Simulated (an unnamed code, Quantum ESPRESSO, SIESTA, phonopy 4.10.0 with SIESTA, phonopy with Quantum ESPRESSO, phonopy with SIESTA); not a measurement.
# KCaF3 (Pm-3m): converging finite-displacement phonons, part 2 of 2

Which setting is enough for the force constants of KCaF3 (Pm-3m)?

Quantum ESPRESSO 7.5; DFT LDA, plane waves, GBRV ultrasoft pseudopotentials (first level; the others are named where they enter).

So far, highest optical zone-centre mode (no LO-TO term) (cm⁻¹): step 5 (from forces to phonons, Quantum ESPRESSO LDA (own cell)) 474; step 10 (from forces to phonons, shift 0.001 Å) 595; step 13 (from forces to phonons, shift 0.005 Å) 597; step 16 (force constants by phonopy, shift 0.05 Å) 596; step 19 (force constants by phonopy, shift 0.1 Å) 600.

## (21) Forces on displaced atoms, shift 0.2 Å

File forces.py:

```python
import os
import numpy as np
from ase.io import read, write
from ase.units import Rydberg
from ase.calculators.siesta import Siesta
from ase.calculators.siesta.parameters import Species
from glob import glob

def calculator(label):
    return Siesta(label='siesta', directory=label, command='mpirun -n 2 siesta < PREFIX.fdf > PREFIX.out', xc='PW92', basis_set='DZP',
                  energy_shift=0.02 * Rydberg, mesh_cutoff=800 * Rydberg, spin='non-polarized', pseudo_path=os.path.abspath('pseudo'), symlink_pseudos=True,
                  species=[Species(symbol=e, basis_set='DZP', pseudopotential=e + '.psml') for e in ['K', 'Ca', 'F']],
                  fdf_arguments={'kgrid.MonkhorstPack': ['6 0 0 0.0', '0 6 0 0.0', '0 0 6 0.0'], 'SCF.DM.Tolerance': 1e-6, 'MaxSCFIterations': 200, 'SCF.MustConverge': True,
                                 'ElectronicTemperature': '0.01 eV', 'SCF.Mixer.Weight': 0.2, 'SCF.Mixer.History': 8, 'Diag.ParallelOverK': True,
                                 'Grid.CellSampling': ['0.5 0.5 0.0', '0.5 0.0 0.5', '0.0 0.5 0.5']})

forces = []
for name in sorted(glob('POSCAR-*')):
    atoms = read(name, format='vasp')
    atoms.calc = calculator(name.replace('POSCAR', 'disp'))
    forces.append(atoms.get_forces())
    print(name, 'energy', round(atoms.get_potential_energy(), 6), 'eV  largest force', round(float(abs(forces[-1]).max()), 5), 'eV/A', flush=True)
np.save('forces.npy', np.array(forces))
```

File POSCAR:

```
K  Ca F 
 1.0000000000000000
     4.3197753999999975    0.0000000000000000    0.0000000000000000
     0.0000000000000000    4.3197753999999975    0.0000000000000000
     0.0000000000000000    0.0000000000000000    4.3197753999999975
 K   Ca  F  
   1   1   3
Direct
  0.5000000000000000  0.5000000000000000  0.5000000000000000
  0.0000000000000000  0.0000000000000000  0.0000000000000000
  0.0000000000000000  0.5000000000000000  0.0000000000000000
  0.0000000000000000  0.0000000000000000  0.5000000000000000
  0.5000000000000000  0.0000000000000000  0.0000000000000000
```

File displace.py:

```python
import phonopy
from phonopy.interface.calculator import read_crystal_structure, write_supercells_with_displacements

cell, info = read_crystal_structure('POSCAR', interface_mode='vasp')
ph = phonopy.Phonopy(cell, supercell_matrix=[1, 1, 1], primitive_matrix='P')
ph.generate_displacements(distance=0.2)
write_supercells_with_displacements('vasp', ph.supercell, ph.supercells_with_displacements)
ph.save('phonopy_disp.yaml')
print(len(ph.supercells_with_displacements), 'displaced supercells of', len(ph.supercell), 'atoms')
```

On the command line:

```console
$ python displace.py
$ python forces.py
```

The largest force components lie between 0.38 and 4.0 eV/Å.

## (22) From forces to phonons, shift 0.2 Å

File phonons.py:

```python
import numpy as np
import phonopy

ph = phonopy.load('phonopy_disp.yaml', produce_fc=False, is_nac=False)
f = np.load('forces.npy')
ph.forces = f - f.mean(axis=1, keepdims=True)
ph.produce_force_constants()
ph.symmetrize_force_constants()
ph.run_qpoints([[0, 0, 0]])
print('THz', np.round(ph.qpoints.frequencies[0], 3))
ph.set_irreps([0, 0, 0], degeneracy_tolerance=0.05)
ph.show_irreps()
```

On the command line:

```console
$ python phonons.py
```

The highest optical mode goes from 474 cm⁻¹ in the first run to 617 cm⁻¹ in the same cell. The imaginary modes of the first level are gone.

## (23) Side by side: Quantum ESPRESSO LDA GBRV ultrasoft 45 (own cell) and SIESTA LDA DZP, shift 0.2 A

Worked out from the results:

* root-mean-square difference: 116.0 cm⁻¹
* largest difference: 171.9 cm⁻¹

Optical modes, paired by symmetry label. Frequencies side by side, by row:

```csv
q (reciprocal lattice),mode,Quantum ESPRESSO LDA GBRV ultrasoft 45 (own cell) (cm⁻¹),"SIESTA LDA DZP, shift 0.2 A (cm⁻¹)"
0 0 0,1,-64.78,107.2
0 0 0,2,-64.78,107.2
0 0 0,3,-64.78,107.2
0 0 0,4,-16.83,40.42
0 0 0,5,-16.83,40.42
0 0 0,6,-16.83,40.42
0 0 0,10,173.9,196.4
0 0 0,11,173.9,196.4
0 0 0,12,173.9,196.4
0 0 0,13,474.4,617.4
0 0 0,14,474.4,617.4
0 0 0,15,474.4,617.4
```

The largest difference on the solved modes is 171.9 cm⁻¹, 36 % of the first level's highest frequency, on a mode that goes from 65i to 107 cm⁻¹.

## (24) The ladder

Results are set side by side.

Optical modes at the zone centre, no LO-TO term. Levels:

```csv
level,volume (Å³/atom),highest (cm⁻¹),median (cm⁻¹),lowest optical (cm⁻¹),imaginary modes
Quantum ESPRESSO LDA GBRV ultrasoft 45 (own cell),16.12,474.4,78.5,-64.8,6
"SIESTA LDA DZP, shift 0.02 A",16.12,595.1,156.9,90.1,0
"SIESTA LDA DZP, shift 0.001 A",16.12,594.9,157.3,83.2,0
"SIESTA LDA DZP, shift 0.005 A",16.12,597,158.3,87.1,0
"SIESTA LDA DZP, shift 0.05 A",16.12,596.4,155.9,85.9,0
"SIESTA LDA DZP, shift 0.1 A",16.12,599.9,155.2,78.3,0
"SIESTA LDA DZP, shift 0.2 A",16.12,617.4,151.8,40.4,0
```

The highest mode spans 474.4 to 617.4 cm⁻¹ over the rows.

## (25) What came out

| Property | Result |
| --- | --- |
| space group after relaxation | Pm-3m |
| highest and lowest optical mode, Quantum ESPRESSO LDA GBRV ultrasoft 45 (own cell) | 474 and -65 cm⁻¹ |
| highest and lowest optical mode, SIESTA LDA DZP, shift 0.02 A | 595 and 90 cm⁻¹ |
| highest and lowest optical mode, SIESTA LDA DZP, shift 0.001 A | 595 and 83 cm⁻¹ |
| highest and lowest optical mode, SIESTA LDA DZP, shift 0.005 A | 597 and 87 cm⁻¹ |
| highest and lowest optical mode, SIESTA LDA DZP, shift 0.05 A | 596 and 86 cm⁻¹ |
| highest and lowest optical mode, SIESTA LDA DZP, shift 0.1 A | 600 and 78 cm⁻¹ |
| highest and lowest optical mode, SIESTA LDA DZP, shift 0.2 A | 617 and 40 cm⁻¹ |
| highest optical zone-centre mode (no LO-TO term) (first level) | 474.4 cm⁻¹ |

Beside shift 0.02 A, shift 0.005 A and shift 0.05 A hold all modes within the tolerance of 5 cm⁻¹, while shift 0.2 A moves one by 49.7 cm⁻¹. Against the plane-wave reference shift 0.02 A misses by 25 % of its highest frequency (root mean square), an offset that the series doesn't resolve (program, basis, potentials). With Quantum ESPRESSO LDA the optical modes of KCaF3 at the zone centre run from 65i to 474 cm⁻¹, so the structure is a saddle point at this level. Without the LO-TO term the highest polar mode is the transverse one. Only Quantum ESPRESSO LDA GBRV ultrasoft 45 (own cell) has imaginary modes at the zone centre. All members share one cell. Only the limit of small shifts gives harmonic frequencies; anharmonic terms grow as the square of the shift, soonest in soft modes. Linewidths and thermal expansion are left out. The unnamed code's run uses PAW files made for PBE under another functional. The structure comes from a database and need not be the phase that is stable at ambient conditions.

[Host names and launcher messages were left out of these logs when they were recorded.]

[Logs are printed without paths, hosts, clocks, repeated set-up lines and the standing remarks that a program may print on its own settings, such as how far it seeks lower states.]

[Hosts, paths, dates, database ids (printed as entryN), source tags and the programs' standing remarks are cut or masked in the printed files.]
